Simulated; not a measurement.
# V_O in Li2O (Fm-3m), charge 0

One charge state (0) of a vacancy in Li2O (Fm-3m), run in a cell of 81 host atoms with 1 O taken out.

Program: an electronic-structure code. Level of theory: plane-wave PAW DFT, PBEsol; relaxation and single points of a defect supercell. Results are calculated unless marked as measured.

## (1) Set-up

The cell holds 80 atoms: 54 Li and 26 O. Its edges and angles: a = 9.712 Å, b = 9.712 Å, c = 9.712 Å, α = 60.0°, β = 60.0°, γ = 60.0°. It derives from Li2O (space group Fm-3m). Nearest the centre at fractional (0.667, 0.333, 0.667): Li62 at 1.98 Å, Li58 at 1.98 Å, Li44 at 1.98 Å, Li40 at 1.98 Å, Li31 at 1.98 Å, Li34 at 1.98 Å, Li71 at 1.98 Å, Li68 at 1.98 Å.

Known beforehand: the electronic dielectric constant, 2.94, and the static one, 7.44, from a response run on this crystal (DFPT, PBEsol) at that run's own cell.

The cell's shortest repeat is 9.7 Å.

## (2) Relaxation, PBEsol

Random displacements of about 0.05 Å break the site symmetry at the start, so that the relaxation can reach a distorted minimum if there is one. Forces are taken at one point at (¼, ¼, ¼).

q0.relax/input.yaml

```yaml
crystal:
  lattice:
    - [0.0, 6.86718926, 6.86718926]
    - [6.86718926, 0.0, 6.86718926]
    - [6.86718926, 6.86718926, 0.0]
  atoms:
    - { symbol: Li, position: [0.25, 0.25, 0.25] }
    - { symbol: Li, position: [0.08333333, 0.08333333, 0.08333333] }
    - { symbol: O, position: [0.0, 0.0, 0.0] }
    - { symbol: Li, position: [0.25, 0.25, 0.58333333] }
    - { symbol: Li, position: [0.08333333, 0.08333333, 0.41666667] }
    - { symbol: O, position: [0.0, 0.0, 0.33333333] }
    - { symbol: Li, position: [0.25, 0.25, 0.91666667] }
    - { symbol: Li, position: [0.08333333, 0.08333333, 0.75] }
    - { symbol: O, position: [0.0, 0.0, 0.66666667] }
    - { symbol: Li, position: [0.25, 0.58333333, 0.25] }
    - { symbol: Li, position: [0.08333333, 0.41666667, 0.08333333] }
    - { symbol: O, position: [0.0, 0.33333333, 0.0] }
    - { symbol: Li, position: [0.25, 0.58333333, 0.58333333] }
    - { symbol: Li, position: [0.08333333, 0.41666667, 0.41666667] }
    - { symbol: O, position: [0.0, 0.33333333, 0.33333333] }
    - { symbol: Li, position: [0.25, 0.58333333, 0.91666667] }
    - { symbol: Li, position: [0.08333333, 0.41666667, 0.75] }
    - { symbol: O, position: [0.0, 0.33333333, 0.66666667] }
    - { symbol: Li, position: [0.25, 0.91666667, 0.25] }
    - { symbol: Li, position: [0.08333333, 0.75, 0.08333333] }
    - { symbol: O, position: [0.0, 0.66666667, 0.0] }
    - { symbol: Li, position: [0.25, 0.91666667, 0.58333333] }
    - { symbol: Li, position: [0.08333333, 0.75, 0.41666667] }
    - { symbol: O, position: [0.0, 0.66666667, 0.33333333] }
    - { symbol: Li, position: [0.25, 0.91666667, 0.91666667] }
    - { symbol: Li, position: [0.08333333, 0.75, 0.75] }
    - { symbol: O, position: [0.0, 0.66666667, 0.66666667] }
    - { symbol: Li, position: [0.58333333, 0.25, 0.25] }
    - { symbol: Li, position: [0.41666667, 0.08333333, 0.08333333] }
    - { symbol: O, position: [0.33333333, 0.0, 0.0] }
    - { symbol: Li, position: [0.58333333, 0.25, 0.58333333] }
    - { symbol: Li, position: [0.41666667, 0.08333333, 0.41666667] }
    - { symbol: O, position: [0.33333333, 0.0, 0.33333333] }
    - { symbol: Li, position: [0.58333333, 0.25, 0.91666667] }
    - { symbol: Li, position: [0.41666667, 0.08333333, 0.75] }
    - { symbol: O, position: [0.33333333, 0.0, 0.66666667] }
    - { symbol: Li, position: [0.58333333, 0.58333333, 0.25] }
    - { symbol: Li, position: [0.41666667, 0.41666667, 0.08333333] }
    - { symbol: O, position: [0.33333333, 0.33333333, 0.0] }
    - { symbol: Li, position: [0.58333333, 0.58333333, 0.58333333] }
    - { symbol: Li, position: [0.41666667, 0.41666667, 0.41666667] }
    - { symbol: O, position: [0.33333333, 0.33333333, 0.33333333] }
    - { symbol: Li, position: [0.58333333, 0.58333333, 0.91666667] }
    - { symbol: Li, position: [0.41666667, 0.41666667, 0.75] }
    - { symbol: O, position: [0.33333333, 0.33333333, 0.66666667] }
    - { symbol: Li, position: [0.58333333, 0.91666667, 0.25] }
    - { symbol: Li, position: [0.41666667, 0.75, 0.08333333] }
    - { symbol: O, position: [0.33333333, 0.66666667, 0.0] }
    - { symbol: Li, position: [0.58333333, 0.91666667, 0.58333333] }
    - { symbol: Li, position: [0.41666667, 0.75, 0.41666667] }
    - { symbol: O, position: [0.33333333, 0.66666667, 0.33333333] }
    - { symbol: Li, position: [0.58333333, 0.91666667, 0.91666667] }
    - { symbol: Li, position: [0.41666667, 0.75, 0.75] }
    - { symbol: O, position: [0.33333333, 0.66666667, 0.66666667] }
    - { symbol: Li, position: [0.91666667, 0.25, 0.25] }
    - { symbol: Li, position: [0.75, 0.08333333, 0.08333333] }
    - { symbol: O, position: [0.66666667, 0.0, 0.0] }
    - { symbol: Li, position: [0.91666667, 0.25, 0.58333333] }
    - { symbol: Li, position: [0.75, 0.08333333, 0.41666667] }
    - { symbol: O, position: [0.66666667, 0.0, 0.33333333] }
    - { symbol: Li, position: [0.91666667, 0.25, 0.91666667] }
    - { symbol: Li, position: [0.75, 0.08333333, 0.75] }
    - { symbol: O, position: [0.66666667, 0.0, 0.66666667] }
    - { symbol: Li, position: [0.91666667, 0.58333333, 0.25] }
    - { symbol: Li, position: [0.75, 0.41666667, 0.08333333] }
    - { symbol: O, position: [0.66666667, 0.33333333, 0.0] }
    - { symbol: Li, position: [0.91666667, 0.58333333, 0.58333333] }
    - { symbol: Li, position: [0.75, 0.41666667, 0.41666667] }
    - { symbol: O, position: [0.66666667, 0.33333333, 0.33333333] }
    - { symbol: Li, position: [0.91666667, 0.58333333, 0.91666667] }
    - { symbol: Li, position: [0.75, 0.41666667, 0.75] }
    - { symbol: Li, position: [0.91666667, 0.91666667, 0.25] }
    - { symbol: Li, position: [0.75, 0.75, 0.08333333] }
    - { symbol: O, position: [0.66666667, 0.66666667, 0.0] }
    - { symbol: Li, position: [0.91666667, 0.91666667, 0.58333333] }
    - { symbol: Li, position: [0.75, 0.75, 0.41666667] }
    - { symbol: O, position: [0.66666667, 0.66666667, 0.33333333] }
    - { symbol: Li, position: [0.91666667, 0.91666667, 0.91666667] }
    - { symbol: Li, position: [0.75, 0.75, 0.75] }
    - { symbol: O, position: [0.66666667, 0.66666667, 0.66666667] }
  host:
    repeats: [3, 3, 3]
    atoms:
      - { symbol: Li, position: [0.75, 0.75, 0.75] }
      - { symbol: Li, position: [0.25, 0.25, 0.25] }
      - { symbol: O, position: [0.0, 0.0, 0.0] }
basis:
  ecutwfc: 420
  xc_grid: 2
hamiltonian:
  xc: pbesol
  pseudopotentials: { kind: paw, paw: { folder: soft_1 }, xc_functional: pbe }
kpoints:
  mp_grid: { grid: [1, 1, 1], shift: [0.25, 0.25, 0.25] }
scf:
  occupations: { method: fixed }
  max_iter: 100
output:
  forces: true
  charged_corrections:
    epsilon: 2.94
    static_epsilon: 7.44
    defect_position: [0.666667, 0.333333, 0.666667]
relax:
  f_tol: 0.02
  max_steps: 80
  random_displacement: { amplitude: 0.05, seed: 5458 }
checkpoint:
  write: "../q0.relax.run"
  compress: false
  write_wavefunctions: true
  write_every: 100000
```

On the command line:

```bash
$ dft run input.yaml --threads 4 --pin off --max-ram 7536MiB --backend cpu --events-out ev --progress --plain --runs-dir out
```

Numbers of over 12 decimals in the logs are rounded to 6 here.

What it wrote:

```text
[... repeated set-up lines and file paths are left out, and long positions are rounded to six places ...]
Engine: dft, aarch64-unknown-linux-gnu
Pseudopotentials: kind: paw
Pseudopotential: Li, paw, valence charge 3, recommended cutoff 420 eV (normal), soft_1/Li.paw
Pseudopotential: O, paw, valence charge 6, recommended cutoff 420 eV (normal), soft_1/O.paw
Functional definition: PBEsol
  exchange = pbesol_x
  correlation = pbesol_c
Crystal: 80 atoms, lattice volume = 647.690 Å³
Basis set: ecut = 420 eV, 12627 PW (Γ), exchange–correlation on 144×144×144 points (8 copies of the dense FFT grid, shifted against one another)
Bands: 239, of which v1, the nominal top of the filled ones, is band 159 counted from 1 (158 counted from 0)
Symmetry: 1 space group operations
k-points: 1
Non-local potential: Li, projectors of the file, l = 0: 3, l = 1: 2, l = 2: 1
Non-local potential: O, projectors of the file, l = 0: 2, l = 1: 2, l = 2: 1
PAW form: soft (Blöchl's): semilocal exchange-correlation on the pseudo side does not see the compensation charge
PAW frozen core: O, regenerated for the run's functional, and the local potential with it (the file was generated under x = pbe(κ = 0.804, μ = 0.219515), c = pbe(β = 0.066725))
PAW one-centre angular grid: Li, 110 points (default); XC on 64 Gauss nodes
PAW one-centre angular grid: O, 110 points (default); XC on 64 Gauss nodes
Initial density: superposition of atomic densities (chi_scale 0.1, normalization cell, long waves kept (reshape's long-wave potential 0.40 eV rms))
Initial wavefunctions: pseudopotential atomic-orbital guess
Functional: x = pbesol(κ = 0.804, μ = 0.123457), c = pbesol(β = 0.046)
SCF iter   1: F=—  HF=-25620.195318 eV  |F-HF|=—  |Δ(HF+E_count)|=         —  Δρ=5.06e-2  dr2=1.17e1  ethr=3.10e-3  ⟨swp⟩=4.0  Hψ=732  notcnv=0  defer=74
preconditioner: auto → Resta (q_TF=auto, 2.423 Å⁻¹)  ε∞=2.9  [insulator: Δε(μ)=3.604 eV  Ē_g=15.300 eV  n_scr=168 (ndim 8)  ℏωp=21.1 eV  f_vac=0.000  ε∞_Penn≈2.9]
SCF iter   2: F=—  HF=-25620.220543 eV  |F-HF|=—  |Δ(HF+E_count)|=   2.52e-2  Δρ=2.78e-2  dr2=4.37e0  ethr=3.10e-3  ⟨swp⟩=2.0  Hψ=253  notcnv=0  defer=74
SCF iter   3: F=—  HF=-25621.233911 eV  |F-HF|=—  |Δ(HF+E_count)|=    1.01e0  Δρ=1.92e-2  dr2=1.60e0  ethr=1.37e-3  ⟨swp⟩=2.0  Hψ=338  notcnv=0  defer=74
SCF iter   4: F=—  HF=-25620.873570 eV  |F-HF|=—  |Δ(HF+E_count)|=   3.60e-1  Δρ=2.21e-3  dr2=2.91e-2  ethr=5.04e-4  ⟨swp⟩=2.0  Hψ=258  notcnv=0  defer=77
SCF iter   5: F=—  HF=-25620.901098 eV  |F-HF|=—  |Δ(HF+E_count)|=   2.75e-2  Δρ=1.68e-3  dr2=1.41e-2  ethr=9.15e-6  ⟨swp⟩=2.0  Hψ=354  notcnv=0  defer=78
SCF iter   6: F=—  HF=-25620.898452 eV  |F-HF|=—  |Δ(HF+E_count)|=   2.65e-3  Δρ=2.98e-4  dr2=3.11e-4  ethr=4.44e-6  ⟨swp⟩=2.0  Hψ=272  notcnv=0  defer=78
SCF iter   7: F=—  HF=-25620.899285 eV  |F-HF|=—  |Δ(HF+E_count)|=   8.33e-4  Δρ=7.31e-5  dr2=2.55e-5  ethr=9.78e-8  ⟨swp⟩=2.0  Hψ=244  notcnv=0  defer=74
SCF iter   8: F=—  HF=-25620.899313 eV  |F-HF|=—  |Δ(HF+E_count)|=   2.74e-5  Δρ=5.29e-5  dr2=1.38e-5  ethr=3.14e-9  ⟨swp⟩=3.0  Hψ=507  notcnv=0
SCF iter   9: F=-25620.899310 eV  HF=-25620.899310 eV  |F-HF|=8.12e-8  |Δ(HF+E_count)|=   2.55e-6  Δρ=7.50e-6  dr2=2.42e-7  ethr=3.14e-9  ⟨swp⟩=3.0  Hψ=505  notcnv=0
SCF 1 converged in 9 iterations: F = -25620.899310 eV  dr2 = 2.42e-7
  greatest PAW one-centre occupation: 1.000 electrons in one spin orbital (limit 2), on the Li atom at site 37 (counted from 0), in its partial waves of l = 0
relax step   1: F+E_penalty+E_count = -25620.89931020 eV  Δ(F+E_penalty+E_count) = +0.000e0 eV  max|allowed force component| = 6.503e-1 eV/Å  Δτ_max = 0.0000 Å  (9 SCF iters, dr2 threshold 1.00e-5 eV, accepted)
[... the SCF cycles and remarks between the steps are left out from here to the last step ...]
relax step   2: F+E_penalty+E_count = -25621.44638445 eV  Δ(F+E_penalty+E_count) = -5.471e-1 eV  max|allowed force component| = 3.687e-1 eV/Å  Δτ_max = 0.0787 Å  (6 SCF iters, dr2 threshold 2.64e-5 eV, accepted)
relax step   3: F+E_penalty+E_count = -25621.70524853 eV  Δ(F+E_penalty+E_count) = -2.589e-1 eV  max|allowed force component| = 2.193e-2 eV/Å  Δτ_max = 0.0487 Å  (6 SCF iters, dr2 threshold 8.50e-6 eV, accepted)
SCF iter   1: F=—  HF=-25621.705218 eV  |F-HF|=—  |Δ(HF+E_count)|=         —  Δρ=4.23e-4  dr2=6.67e-4  ethr=4.17e-6  ⟨swp⟩=4.0  Hψ=442  notcnv=0  defer=76
SCF iter   2: F=—  HF=-25621.705386 eV  |F-HF|=—  |Δ(HF+E_count)|=   1.68e-4  Δρ=2.24e-4  dr2=1.78e-4  ethr=2.10e-7  ⟨swp⟩=1.0  Hψ=247  notcnv=0  defer=74
SCF iter   3: F=—  HF=-25621.705470 eV  |F-HF|=—  |Δ(HF+E_count)|=   8.37e-5  Δρ=9.32e-5  dr2=4.44e-5  ethr=5.60e-8  ⟨swp⟩=2.0  Hψ=246  notcnv=0  defer=74
SCF iter   4: F=—  HF=-25621.705722 eV  |F-HF|=—  |Δ(HF+E_count)|=   2.52e-4  Δρ=1.31e-5  dr2=1.09e-6  ethr=1.40e-8  ⟨swp⟩=2.0  Hψ=270  notcnv=0  defer=74
SCF iter   5: F=-25621.705722 eV  HF=-25621.705722 eV  |F-HF|=2.07e-10  |Δ(HF+E_count)|=   9.96e-8  Δρ=3.20e-6  dr2=5.19e-8  ethr=3.14e-11  ⟨swp⟩=2.0  Hψ=646  notcnv=0
SCF 4 converged in 5 iterations: F = -25621.705722 eV  dr2 = 5.19e-8
relax step   4: F+E_penalty+E_count = -25621.70572176 eV  Δ(F+E_penalty+E_count) = -4.732e-4 eV  max|allowed force component| = 8.987e-3 eV/Å  Δτ_max = 0.0092 Å  (5 SCF iters, accepted)
NSCF: frozen V_eff on 1 k-points
the band table was solved once a step of the walk had ended and its energy, with any forces and stress, was formed, with the checks that follow a solve (1155 applications of the Hamiltonian). They found nothing against the state; [...]
SCF converged after 5 iterations
Free energy (F): -25621.705722 eV
Harris-Foulkes:  -25621.705722 eV  (|F-HF|=2.07e-10)
Internal energy: -25621.705722 eV  (E = F + TS)
E sigma→0 (E₀):  -25621.705722 eV
Fermi energy:    5.516917 eV
--- Per-component energies (eV) ---
  E_band       = -4626.274264
  E_kinetic    = 5360.483764
  E_local      = -15600.517106  (includes V_loc(G=0)·N_el)
  E_nonlocal   = 336.085540
  E_hartree    = 5176.634247
  E_xc         = -2371.412791
  E_vxc        = -3053.339079  (∫ρ·V_xc dr)
  E_paw        = -5307.790209  (= ΣΔE_a)
  E_vpaw       = -2022.290692  (= ΣTr[D̂ρ^β])
  E_aug_tail   = 0.036550  (compensation charges beyond the density's cutoff)
  E_ewald      = -13216.143204
  E_core_change = 0.917486  (= ΣΔE_core)
  E_smearing   = -0.000000  (= −TS)
  E_closure    = 0.000000  (closes the sum)
  Σ components = -25621.705722   (vs F -25621.705722, Δ=0.00e0)
--- Forces (eV/Å), atoms counted from 1 ---
  atom   1  Li     0.00259694     0.00725423    -0.00028359
  atom   2  Li    -0.00080242    -0.00869053     0.00051718
  [... 28 atoms left out ...]
  atom  31  Li     0.00063737     0.00592640    -0.00447349
  [... 2 atoms left out ...]
  atom  34  Li     0.00052803     0.00699678    -0.00403513
  [... 5 atoms left out ...]
  atom  40  Li    -0.00029299     0.00718163    -0.00500220
  [... 3 atoms left out ...]
  atom  44  Li    -0.00015487    -0.00525125     0.00363504
  [... 13 atoms left out ...]
  atom  58  Li     0.00054824     0.00644794    -0.00187590
  [... 3 atoms left out ...]
  atom  62  Li    -0.00007287    -0.00614267     0.00325013
  [... 3 atoms left out ...]
  atom  66  O     -0.00061249    -0.00049795     0.00006442
  [... 1 atom left out ...]
  atom  68  Li     0.00017065    -0.00605042     0.00182394
  [... 2 atoms left out ...]
  atom  71  Li     0.00051164    -0.00388251     0.00150048
  [... 8 atoms left out ...]
  atom  80  O      0.00036267     0.00054481     0.00124079
  max |Σ_I F_I| component: 2.55e-5 eV/Å
--- Band table (eV) ---
  k-point 0: bands = ["-39.4139", "-39.3598", "-39.3380", "-39.3378", [... 231 left out ...] "15.9084", "16.0480", "16.1053", "16.1067"]
--- Relaxed structure (4 steps of the walk, 4 accepted, 0 SCFs on fresh bases) ---
  F+E_penalty+E_count = -25621.70572176 eV   max|allowed force component| = 8.987e-3 eV/Å
  atoms:
    - { symbol: Li, position: [0.249807, 0.249570, 0.251162] }
    - { symbol: Li, position: [0.083428, 0.082562, 0.084805] }
    [... 28 atoms left out ...]
    - { symbol: Li, position: [0.579748, 0.246647, 0.581005] }
    [... 2 atoms left out ...]
    - { symbol: Li, position: [0.579478, 0.246492, 0.928334] }
    [... 5 atoms left out ...]
    - { symbol: Li, position: [0.579372, 0.594260, 0.580722] }
    [... 3 atoms left out ...]
    - { symbol: Li, position: [0.405663, 0.420062, 0.754759] }
    [... 13 atoms left out ...]
    - { symbol: Li, position: [0.927062, 0.246357, 0.580816] }
    [... 3 atoms left out ...]
    - { symbol: Li, position: [0.753342, 0.072235, 0.754849] }
    [... 3 atoms left out ...]
    - { symbol: O, position: [0.666364, 0.333230, 0.002944] }
    [... 1 atom left out ...]
    - { symbol: Li, position: [0.753325, 0.420052, 0.407133] }
    [... 2 atoms left out ...]
    - { symbol: Li, position: [0.753079, 0.419867, 0.754443] }
    [... 8 atoms left out ...]
    - { symbol: O, position: [0.666354, 0.668427, 0.667763] }
```

Wall time 30 s (4 threads of Arm Neoverse V1, shared host); peak memory 1.2 GiB; 1.9 min of CPU time.

Step by step:

```csv
step,energy less that of the first step (eV),largest force component (eV/Å)
1,0.0000,0.6503
2,-0.5471,0.3687
3,-0.8059,0.0219
4,-0.8064,0.0090
```

The atoms that moved most (Å, from the sites as typed, ahead of the random displacement, the mean shift of all atoms taken out):

```csv
atom,dx,dy,dz,length
Li40,0.050,-0.051,0.051,0.088
Li62,-0.050,0.051,-0.051,0.087
Li44,0.049,-0.049,-0.050,0.085
Li58,-0.049,0.048,0.049,0.085
Li68,-0.049,-0.048,0.049,0.084
Li34,0.049,0.048,-0.048,0.084
Li31,-0.046,-0.046,-0.045,0.079
Li71,0.046,0.046,0.046,0.079
```

The largest force component ends at 0.0090 eV/Å, within the tolerance of 0.02 eV/Å. The energy fell by 0.81 eV, counted from the randomly displaced start.

Neighbours of the ideal centre at the end:

```csv
atom,distance (Å)
Li31,2.056
Li68,2.058
Li58,2.065
Li71,2.067
Li40,2.069
Li44,2.070
Li62,2.070
Li34,2.075
```

(Continued in part 2 of 2.)

[Logs are printed without paths, hosts, clocks, repeated set-up lines and the standing remarks that a program may print on its own settings, such as how far it seeks lower states.]

[Hosts, paths, dates, database ids (printed as entryN), source tags and the programs' standing remarks are cut or masked in the printed files.]

[A defect's name tells the site on which it was built; relaxed atoms can leave that site.]

[For some hosts the program warned that the k-mesh of the response run may be too coarse for force constants and the static dielectric constant; such warnings are not shown here.]
